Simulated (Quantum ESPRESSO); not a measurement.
## The valence band of TiS2 as photoemission sees it

Aim: the valence spectrum of TiS2 from He I to hard X-rays, and which orbitals make each feature.

Method: DFT, PBE, plane waves, ultrasoft GBRV pseudopotentials, scalar-relativistic, in the first sound run; inputs show where later runs differ, in Quantum ESPRESSO 7.5.

Most raw output is cut from this account.

### Step 1. Set-up

Symmetry: P3m1, No. 156, trigonal system. The conventional cell has a = 3.426 Å, b = 3.426 Å, c = 18.052 Å, α = 90.00°, β = 90.00°, γ = 120.00°. Ti has 6 S at 2.42 to 2.43 Å nearest. Ti has 6 S at 2.42 Å nearest. Nearest to S lie 3 Ti at 2.42 Å. S has 3 Ti at 2.42 Å nearest. Nearest to S lie 3 Ti at 2.43 Å. Farther neighbours and most contacts between anions are not listed.

### Step 2. The base run: self-consistent run

First the self-consistent run; potential, DOS and bands follow from it in later steps.

scf.in

```
&control
  calculation = 'scf'
  prefix = 'pes'
  outdir = './tmp'
  pseudo_dir = './pp'
  tprnfor = .true.
  tstress = .true.
/
&system
  ibrav = 0
  nat = 9
  ntyp = 2
  ecutwfc = 40.0
  ecutrho = 200.0
  occupations = 'smearing'
  nbnd = 58
  smearing = 'fd'
  degauss = 0.00367
/
&electrons
  conv_thr = 5.4e-08
  mixing_beta = 0.5
  electron_maxstep = 120
/
ATOMIC_SPECIES
Ti 47.8670 ti_pbe_v1.4.uspp.F.UPF
S 32.0600 s_pbe_v1.4.uspp.F.UPF
CELL_PARAMETERS angstrom
 3.425741693 0.000000000 0.000000000
 -1.712870846 2.966779333 0.000000000
 0.000000000 0.000000000 18.051764491
ATOMIC_POSITIONS crystal
Ti 0.333333333 0.666666667 0.163140890
Ti 0.333333333 0.666666667 0.837081630
Ti 0.333333333 0.666666667 0.499787610
S 0.000000000 0.000000000 0.422094390
S 0.000000000 0.000000000 0.085594680
S 0.000000000 0.000000000 0.759283810
S 0.666666667 0.333333333 0.240879460
S 0.666666667 0.333333333 0.914682480
S 0.666666667 0.333333333 0.577455040
K_POINTS automatic
12 12 2 0 0 0
```

The run is started by

```bash
$ OMP_NUM_THREADS=1 mpirun -n 4 pw.x -nk 4 -in scf.in > scf.out
```

Run time: 2.3 min. Hardware: 4 MPI ranks of Arm Neoverse V1, shared host.

This step gave:

```
free energy  : -6846.3929 eV
Fermi energy : 6.957 eV
pressure     : 0.546 GPa
```

The run ends at a pressure of 0.55 GPa, with forces up to 0.13 eV/Å.

### Step 3. The base run: levels for the DOS

The levels for the density of states are solved on the fixed potential, without another SCF cycle.

nscf.in, as its differences from scf.in of step 2:

```diff
@@ -1,3 +1,3 @@
 &control
-  calculation = 'scf'
+  calculation = 'nscf'
   prefix = 'pes'
@@ -5,4 +5,3 @@
   pseudo_dir = './pp'
-  tprnfor = .true.
-  tstress = .true.
+  verbosity = 'high'
 /
@@ -23,2 +22,3 @@
   electron_maxstep = 120
+  diago_full_acc = .true.
 /
@@ -42,2 +42,2 @@
 K_POINTS automatic
-12 12 2 0 0 0
+18 18 4 0 0 0
```

The run is started by

```bash
$ OMP_NUM_THREADS=1 mpirun -n 4 pw.x -nk 4 -in nscf.in > nscf.out
```

Elapsed: 5.4 min, on 4 MPI ranks.

Numbers from this step:

```
Fermi energy : 6.938 eV
```

### Step 4. Projected DOS and spectra

projwfc.x splits the states by atom and shell, which the spectra need, since each shell has its own cross section.

projwfc.in

```
&projwfc
  prefix = 'pes'
  outdir = './tmp'
  filpdos = 'pes'
  ngauss = 0
  degauss = 0.00735
  DeltaE = 0.05
  Emin = -21.06
  Emax = 18.94
/
```

The run is started by

```bash
$ OMP_NUM_THREADS=1 mpirun -n 4 projwfc.x -nk 4 -in projwfc.in > projwfc.out
```

Run time: 5.9 s. Hardware: 4 MPI ranks.

This step gave:

```yaml
zero_of_energy: Fermi level
share_of_occupied_states_in_no_projected_shell: 0.0112 of the occupied states in the window
dos_at_the_fermi_level: 0.4921 states/eV/cell
```

The DOS has structure finer than the step of the table below, so its rows give means over 0.5 eV, whole bins alone (the curve runs from -15.3 to 7.28 eV). Peaks (eV: height): total -11.92: 22.9, -4.12: 13.6, -2.72: 26.8, 1.48: 20.4; S 3p -4.12: 10.9, -2.72: 17.6, -1.52: 8.65, 3.48: 4.42; Ti 3d -2.72: 8.44, 0.68: 8.21, 1.48: 17.2, 3.48: 6.68; S 3s -11.92: 21.2; Ti 4s -13.32: 0.601, -4.42: 0.501, 1.78: 0.220, 7.18: 1.14.

* holds the states left over by the projection beside any projected weight of its own. The DOS by E, zero at the Fermi level; means over each step; values in states/eV/cell:

```tsv
E (eV)	total	S 3p	Ti 3d	S 3s	Ti 4s	Ti 4p*
-14.5	0	0	0	0	0	0
-14.0	0.00316	2.4e-5	0	0.00205	0.00108	0
-13.5	1.09	0.0204	5.6e-4	0.722	0.342	0.00160
-13.0	2.29	0.0689	0.00574	1.65	0.562	0.00952
-12.5	4.19	0.119	0.0662	3.50	0.472	0.0254
-12.0	15.6	0.203	0.685	14.3	0.255	0.0942
-11.5	0.844	0.0102	0.0356	0.790	0.00200	0.00614
-11.0	0	0	0	0	0	0
-10.5	0	0	0	0	0	0
-10.0	0	0	0	0	0	0
-9.5	0	0	0	0	0	0
-9.0	0	0	0	0	0	0
-8.5	0	0	0	0	0	0
-8.0	0	0	0	0	0	0
-7.5	0	0	0	0	0	0
-7.0	0	0	0	0	0	0
-6.5	0	0	0	0	0	0
-6.0	0	0	0	0	0	0
-5.5	0.0972	0.0690	0.0122	0.00110	0.0137	0.00117
-5.0	2.91	2.10	0.369	0.0565	0.349	0.0341
-4.5	6.50	4.91	0.886	0.161	0.434	0.106
-4.0	10.3	8.19	1.35	0.263	0.300	0.220
-3.5	5.64	4.07	1.06	0.185	0.216	0.115
-3.0	11.6	8.03	3.10	0.118	0.124	0.209
-2.5	12.5	8.59	3.39	0.184	0.0934	0.197
-2.0	7.05	5.73	0.984	0.132	0.0656	0.141
-1.5	8.38	7.12	0.967	0.0976	0.0315	0.167
-1.0	4.70	3.96	0.605	0.0380	0.00882	0.0803
-0.5	2.05	1.76	0.254	0.0103	0.00236	0.0306
0.0	1.17	0.377	0.705	0.0111	0.00856	0.0636
0.5	6.79	0.932	5.37	0.0688	0.0625	0.360
1.0	6.28	1.02	4.96	0.0207	0.0304	0.257
1.5	15.3	2.16	12.7	0.0214	0.0595	0.324
2.0	6.74	0.891	5.67	0.00997	0.0749	0.102
2.5	0.340	0.0930	0.219	0.00855	2.1e-4	0.0201
3.0	8.52	2.65	5.19	0.174	0.0104	0.496
3.5	10.7	3.85	6.20	0.180	0.0172	0.419
4.0	4.42	1.36	2.75	0.150	0.0239	0.137
4.5	0.0569	0.0170	0.0364	0.00243	2.0e-4	8.1e-4
5.0	0	0	0	0	0	0
5.5	0.0167	3.7e-4	1.2e-4	7.9e-5	6.6e-4	0.0154
6.0	0.730	0.0205	0.0103	0.00420	0.0340	0.661
6.5	2.02	0.0730	0.0339	0.0216	0.154	1.73
7.0	5.16	0.314	0.0990	0.0878	0.822	3.83
```

Sums over each group's atoms; a table of it gives point samples, which can step over narrow peaks. DOS of the group against E, zero at the Fermi level; values in states/eV:

```tsv
E (eV)	S: S 3p	Ti: Ti 3d	S: S 3s	Ti: Ti 4s
-14	0	0	1.4e-4	7.4e-5
-13	0.0689	0.00520	1.63	0.562
-12	0.223	0.804	16.3	0.272
-11	0	0	0	0
-10	0	0	0	0
-9	0	0	0	0
-8	0	0	0	0
-7	0	0	0	0
-6	0	0	0	0
-5	2.21	0.387	0.0557	0.379
-4	8.70	1.43	0.266	0.292
-3	7.23	2.65	0.110	0.117
-2	5.78	0.944	0.129	0.0686
-1	3.92	0.593	0.0383	0.00961
0	0.261	0.504	0.00744	0.00566
1	0.943	4.70	0.0141	0.0259
2	0.862	5.10	0.00903	0.0680
3	2.82	5.67	0.196	0.0118
4	1.26	2.62	0.149	0.0236
5	0	0	0	0
6	0.0207	0.0101	0.00422	0.0344
7	0.320	0.102	0.0869	0.833
```

This run's widths, added to any smearing of the DOS itself: Gaussian 0.6 eV, Lorentzian 0.2 eV plus 0.03 an eV of depth. Intensity against binding energy, zero at the Fermi level; values in % of the maximum within 13 eV:

```tsv
binding energy (eV)	21.2 eV	100 eV	250 eV	1486.7 eV	8047.8 eV
-1	1.28	1.16	1.30	0.478	0.175
0	7.12	5.99	6.85	2.22	0.496
1	41.6	34.1	39.6	12.8	2.57
2	64.9	56.9	63.2	20.3	4.92
3	86.0	85.1	85.9	24.8	5.85
4	65.1	56.3	64.3	22.6	7.32
5	23.8	20.6	23.7	8.85	3.49
6	2.85	2.68	3.08	1.37	0.719
7	1.11	1.24	1.48	0.925	0.672
8	0.632	0.962	1.23	1.07	0.926
9	0.416	1.07	1.48	1.65	1.56
10	0.296	1.84	2.69	3.50	3.43
11	-	7.13	10.7	14.9	14.9
12	-	46.3	70.2	99.1	99.1
13	-	14.9	23.3	33.4	33.7
14	-	3.22	5.00	7.10	7.18
15	-	1.04	1.58	2.15	2.15
```

Maxima picked by a test of local sharpness, so broad peaks and shoulders can be missing; peaks within 0.45 eV of a curve's cut are left out. Valence peaks, by row:

```tsv
photon energy (eV)	binding energy (eV)	height (% of the maximum within 13 eV)	main shell	its share (%)
21.2	4.048	65.56	S 3p	84.51
21.2	2.748	100	S 3p	73.05
100	12.05	46.7	S 3s	87.75
100	4.048	56.55	S 3p	62.93
100	2.748	100	Ti 3d	51.83
250	12.05	70.82	S 3s	93.69
250	4.048	64.64	S 3p	76.8
250	2.748	100	S 3p	65.46
1487	12.05	100	S 3s	98.55
1487	4.048	22.77	S 3p	76.09
1487	2.698	28.44	S 3p	80.38
8048	12.05	100	S 3s	98.79
8048	4.048	7.335	S 3s	45.86
8048	2.698	6.462	S 3p	50.79
```

The intensity has structure finer than the step of the table below, so its rows give means over 1 eV, whole bins alone (the curve runs from -15.3 to 1.38 eV). Peaks (eV: height): Ti L-alpha -2.7: 99.6; S K-beta -2.7: 100.0; S K-beta, E along x -2.7: 102; S K-beta, E along y -2.7: 102; S K-beta, E along z -2.7: 96.7.

Shapes are the site's partial DOS without matrix elements, which overweights lines from ligand s bands. Table of intensity by emission energy less the core level's binding energy, zero at the Fermi level; means over each step; values in % of the unpolarised maximum:

```tsv
emission energy less the core level's binding energy (eV)	Ti L-alpha	S K-beta	S K-beta, E along x	S K-beta, E along y	S K-beta, E along z	S L2,3
-14	0.345	0.558	0.507	0.507	0.660	4.47
-13	1.49	1.19	1.04	1.04	1.48	23.8
-12	6.61	1.61	1.36	1.36	2.09	72.4
-11	1.44	0.957	0.883	0.883	1.11	10.0
-10	0.440	0.946	0.943	0.943	0.952	1.92
-9	0.362	1.24	1.27	1.27	1.20	0.843
-8	0.440	1.84	1.90	1.90	1.73	0.481
-7	0.690	3.19	3.34	3.34	2.87	0.321
-6	1.66	7.80	8.49	8.49	6.42	0.262
-5	11.4	33.6	36.9	36.9	27.1	0.916
-4	30.2	71.3	74.1	74.1	65.7	2.57
-3	66.7	86.3	86.3	86.3	86.3	1.70
-2	37.2	80.3	77.6	77.6	85.7	1.61
-1	16.9	52.5	46.8	46.8	64.1	0.600
0	3.62	14.9	13.0	13.0	18.5	0.105
```

Sums over each group's atoms; left-over states aren't shared out by site. Site centres, by row:

```tsv
group	element	shell	occupied states	centre of occupied part (eV)	centre up to the window's top (eV)
Ti	Ti	4s	1.636	-8.386	-3.968
Ti	Ti	3d	6.909	-3.365	0.7193
S	S	3s	11.12	-11.68	-11.16
S	S	3p	27.59	-2.861	-1.759
```

Window up to 7.3 eV. Shell moments, by row:

```tsv
element	shell	occupied states an atom	centre of occupied part (eV)	rms width of occupied part (eV)	centre up to the window's top (eV)	rms width up to the window's top (eV)
Ti	4s	0.5453	-8.386	4.471	-3.968	7.686
Ti	4p*	0.2403	-3.708	2.939	4.423	3.939
Ti	3d	2.303	-3.365	2.343	0.7193	2.744
S	3s	1.853	-11.68	2.12	-11.16	3.474
S	3p	4.599	-2.861	1.454	-1.759	2.646
```

Shapes are the site's partial DOS without matrix elements, which overweights lines from ligand s bands. Emission peaks, by row:

```tsv
line	energy (eV)	height (%)
Ti L-alpha	-12	8.877
Ti L-alpha	-4.098	32.59
Ti L-alpha	-2.748	100
S K-beta	-4.048	76.48
S K-beta	-2.698	100
S K-beta, E along x	-4.048	80.32
S K-beta, E along x	-2.698	101.7
S K-beta, E along y	-4.048	80.32
S K-beta, E along y	-2.698	101.7
S K-beta, E along z	-3.998	69.06
S K-beta, E along z	-2.748	96.86
S K-beta, E along z	-1.698	85.35
S L2,3	-12	100
```

Recipe: projected DOS times atomic cross section and asymmetry factor (linear light, 0° from the polarisation), occupied states only, Fermi edge at 20 K, a Lorentzian width of 0.2 eV growing by 0.03 eV per eV of binding energy, and a resolution of 0.6 eV. Curves are cut 10 eV under the photon energy, above any shell that the free atom's threshold puts out of reach, or at the lower edge of the window: 10.9 eV at 21.2 eV, 15.3 eV at 100 eV, 15.3 eV at 250 eV, 15.3 eV at 1486.7 eV and 15.3 eV at 8047.8 eV. A star in tables and legends marks shells that hold the states left over by the projection (1.1 % of the filled ones), a stand-in for orbitals that the files don't project on. Matrix elements of the solid and inelastic losses aren't modelled, nor non-dipole terms, which matter above 3 keV.

How the area divides among the shells (%):

```tsv
shell	21.2 eV	100 eV	250 eV	1486.7 eV	8047.8 eV
Ti 4s	0.2	0.6	0.8	2.2	4.2
Ti 3d	18.5	33.1	17.5	2.2	0.1
S 3s	0.0	20.4	27.8	65.5	89.8
S 3p	81.2	45.8	53.8	29.9	5.9
```

Cross sections used, in Mb an electron:

```tsv
shell	21.2 eV	100 eV	250 eV	1486.7 eV	8047.8 eV
Ti 4s	0.081	0.022	0.0059	2.3e-4	4.7e-6
Ti 3d	2.5	0.44	0.039	9.2e-5	7.8e-8
S 3s	-	0.12	0.029	9.8e-4	1.5e-5
S 3p	1.1	0.13	0.026	2.5e-4	8.4e-7
```

The DOS is smeared over a finite mesh, so a small value at the Fermi level depends on both. At the Fermi level the DOS is 0.49 states/eV a cell, a small value.

### Step 5. The base run: bands

The bands are solved at chosen points on the fixed potential.

bands.in, as its differences from nscf.in of step 3:

```diff
@@ -1,3 +1,3 @@
 &control
-  calculation = 'nscf'
+  calculation = 'bands'
   prefix = 'pes'
@@ -41,3 +41,12 @@
 S 0.666666667 0.333333333 0.577455040
-K_POINTS automatic
-18 18 4 0 0 0
+K_POINTS crystal
+93
+ 0.00000000 0.00000000 0.00000000 1
+ 0.05000000 0.00000000 0.00000000 1
+ 0.10000000 0.00000000 0.00000000 1
+ 0.15000000 0.00000000 0.00000000 1
+ 0.20000000 0.00000000 0.00000000 1
+ 0.25000000 0.00000000 0.00000000 1
+ ! [... 85 more points ...]
+ 0.33333300 0.33333300 0.05000000 1
+ 0.33333300 0.33333300 0.00000000 1
```

The run is started by

```bash
$ OMP_NUM_THREADS=1 mpirun -n 4 pw.x -nk 4 -in bands.in > bands.out
```

Elapsed: 3.8 min, on 4 MPI ranks; 15 min of CPU time.

Electronic bands along the path, in eV, zero at the Fermi level; v1 is the highest filled band, c1 the lowest empty one:

```tsv
point	v4	v3	v2	v1	c1	c2	c3	c4
Γ	-0.04	-0.04	0.01	0.01	0.45	0.45	0.45	0.45
halfway	-1.25	-1.19	-0.90	-0.75	0.37	0.45	0.48	1.44
M	-1.63	-1.52	-1.41	-1.40	0.09	0.10	0.23	1.47
halfway	-2.27	-2.19	-1.87	-1.84	0.69	0.71	0.85	1.54
K	-2.32	-2.32	-2.29	-2.29	1.08	1.09	1.09	1.55
halfway	-2.00	-1.11	-1.09	-0.88	0.74	0.83	0.83	1.27
Γ	-0.04	-0.04	0.01	0.01	0.45	0.45	0.45	0.45
halfway	-0.02	-0.02	0.01	0.01	0.45	0.45	0.45	0.45
A	-0.01	-0.01	0.00	0.00	0.45	0.45	0.45	0.45
halfway	-1.23	-1.20	-1.03	-0.66	0.37	0.43	0.50	1.44
L	-1.50	-1.47	-1.46	-1.36	0.02	0.19	0.20	1.47
halfway	-2.23	-2.10	-2.06	-1.74	0.65	0.80	0.81	1.54
H	-2.43	-2.42	-2.24	-2.24	1.08	1.09	1.09	1.51
halfway	-2.00	-1.20	-0.95	-0.94	0.76	0.77	0.87	1.22
A	-0.01	-0.01	0.00	0.00	0.45	0.45	0.45	0.45
jump to L	-1.50	-1.47	-1.46	-1.36	0.02	0.19	0.20	1.47
halfway	-1.51	-1.51	-1.44	-1.38	0.04	0.15	0.22	1.47
M	-1.63	-1.52	-1.41	-1.40	0.09	0.10	0.23	1.47
jump to H	-2.43	-2.42	-2.24	-2.24	1.08	1.09	1.09	1.51
halfway	-2.37	-2.37	-2.26	-2.26	1.08	1.09	1.09	1.53
K	-2.32	-2.32	-2.29	-2.29	1.08	1.09	1.09	1.55
```

On this path the gap is indirect, 0.01 eV, with the valence top at Γ and the conduction bottom at L. The least direct gap is 0.43 eV.

### Step 6. With a Hubbard U: self-consistent run

This step: DFT, PBE+U, plane waves, ultrasoft GBRV pseudopotentials, scalar-relativistic (Quantum ESPRESSO 7.5).

Semilocal functionals spread d and f electrons too much; a Hubbard U localises them.

scf.in, as its differences from that of step 2:

```diff
@@ -43 +43,3 @@
 12 12 2 0 0 0
+HUBBARD (ortho-atomic)
+U Ti-3d 4
```

The run is started by

```bash
$ OMP_NUM_THREADS=1 mpirun -n 4 pw.x -nk 4 -in scf.in > scf.out
```

Wall time 2.6 min (4 MPI ranks); 10 min of CPU time.

This step gave:

- free energy: -6836.7469 eV
- Fermi energy: 7.395 eV
- pressure: 4.082 GPa
- gap on the k-mesh: 0.6485 eV

At this level the gap is 0.65 eV on the k-mesh of the self-consistent run, which can miss the band edges.

### Step 7. With a Hubbard U: levels for the DOS

nscf.in, as its differences from that of step 3:

```diff
@@ -43 +43,3 @@
 18 18 4 0 0 0
+HUBBARD (ortho-atomic)
+U Ti-3d 4
```

The run is started by

```bash
$ OMP_NUM_THREADS=1 mpirun -n 4 pw.x -nk 4 -in nscf.in > nscf.out
```

Wall time 5.6 min (4 MPI ranks); 22 min of CPU time.

Numbers from this step:

```
Fermi energy : 7.384 eV
```

### Step 8. Projected DOS and spectra

projwfc.in, as its differences from that of step 4:

```diff
@@ -7,4 +7,4 @@
   DeltaE = 0.05
-  Emin = -21.06
-  Emax = 18.94
+  Emin = -20.62
+  Emax = 19.38
 /
```

The run is started by

```bash
$ OMP_NUM_THREADS=1 mpirun -n 4 projwfc.x -nk 4 -in projwfc.in > projwfc.out
```

Wall time 5.8 s (4 MPI ranks); 25 s of CPU time.

Numbers from this step:

- zero of energy: valence-band maximum
- gap from the DOS mesh: 0.648 eV
- share of occupied states in no projected shell: 0.0118 of the occupied states in the window

This run's widths, added to any smearing of the DOS itself: Gaussian 0.15 eV, Lorentzian 0.1 eV plus 0.08 an eV of depth. Intensity against binding energy, zero at the valence-band maximum; values in % of the maximum within 13 eV:

```tsv
binding energy (eV)	21.2 eV	40.8 eV	1486.7 eV	5414.7 eV	5950 eV
-1.0	0.898	0.693	0.868	0.446	0.431
-0.5	1.35	0.995	1.23	0.581	0.558
0.0	3.94	2.30	3.31	1.25	1.18
0.5	15.4	8.64	12.2	4.13	3.84
1.0	28.5	16.9	22.4	7.64	7.11
1.5	45.7	27.0	36.4	12.7	11.8
2.0	43.6	30.4	33.5	12.3	11.6
2.5	64.1	58.5	42.2	15.4	14.5
3.0	78.2	76.6	47.2	16.3	15.2
3.5	39.0	32.6	29.5	12.5	11.9
4.0	48.1	33.5	39.9	16.8	16.0
4.5	34.5	23.2	29.8	13.1	12.6
5.0	16.3	11.0	14.8	7.12	6.86
5.5	5.41	3.86	5.35	2.82	2.74
6.0	2.41	1.88	2.89	1.78	1.74
6.5	1.45	1.25	2.27	1.60	1.57
7.0	0.999	0.968	2.12	1.66	1.64
7.5	0.737	0.830	2.21	1.87	1.86
8.0	0.569	0.779	2.48	2.23	2.22
8.5	0.455	0.797	2.98	2.78	2.77
9.0	0.373	0.890	3.81	3.64	3.64
9.5	0.311	1.09	5.19	5.05	5.05
10.0	0.264	1.50	7.65	7.54	7.54
10.5	0.227	2.34	12.6	12.5	12.5
11.0	-	4.41	24.4	24.3	24.3
11.5	-	10.1	56.7	56.7	56.7
12.0	-	17.5	99.1	99.1	99.1
12.5	-	12.4	73.9	74.0	74.0
13.0	-	6.92	43.2	43.5	43.5
13.5	-	3.98	25.3	25.5	25.5
14.0	-	2.19	13.6	13.7	13.7
14.5	-	1.31	7.86	7.88	7.88
15.0	-	0.876	5.10	5.10	5.10
```

Spectra as before, but with a recipe of its own (widths, and in some runs the light), which changes peak heights and what is resolved: Gaussian 0.15 eV, Lorentzian 0.1 eV plus 0.08 times the binding energy, unpolarised light, analyser at 60°, Fermi edge at 300 K; some photon energies differ too.

### Step 9. With a Hubbard U: bands

bands.in, as its differences from that of step 5:

```diff
@@ -52 +52,3 @@
  0.33333300 0.33333300 0.00000000 1
+HUBBARD (ortho-atomic)
+U Ti-3d 4
```

The run is started by

```bash
$ OMP_NUM_THREADS=1 mpirun -n 4 pw.x -nk 4 -in bands.in > bands.out
```

The job ended after 4 min (4 MPI ranks; 16 min of CPU time).

Numbers from this step:

```
gap on the path              : 0.6484 eV
least direct gap on the path : 1.029 eV
valence top on path          : -1.00e-4 eV
```

(Continued in part 2 of 2.)

[Logs are printed without paths, hosts, clocks, repeated set-up lines and the standing remarks that a program may print on its own settings, such as how far it seeks lower states.]

[Hosts, paths, dates, database ids (printed as entryN), source tags and the programs' standing remarks are cut or masked in the printed files.]

[Maps of the electrostatic potential energy from the unnamed code leave out the sawtooth potential of an applied field or a dipole correction, so their vacuum need not be flat; work functions include it.]

[Peak lists hold at most the 14 tallest peaks of each spectrum; further lines can be left out.]
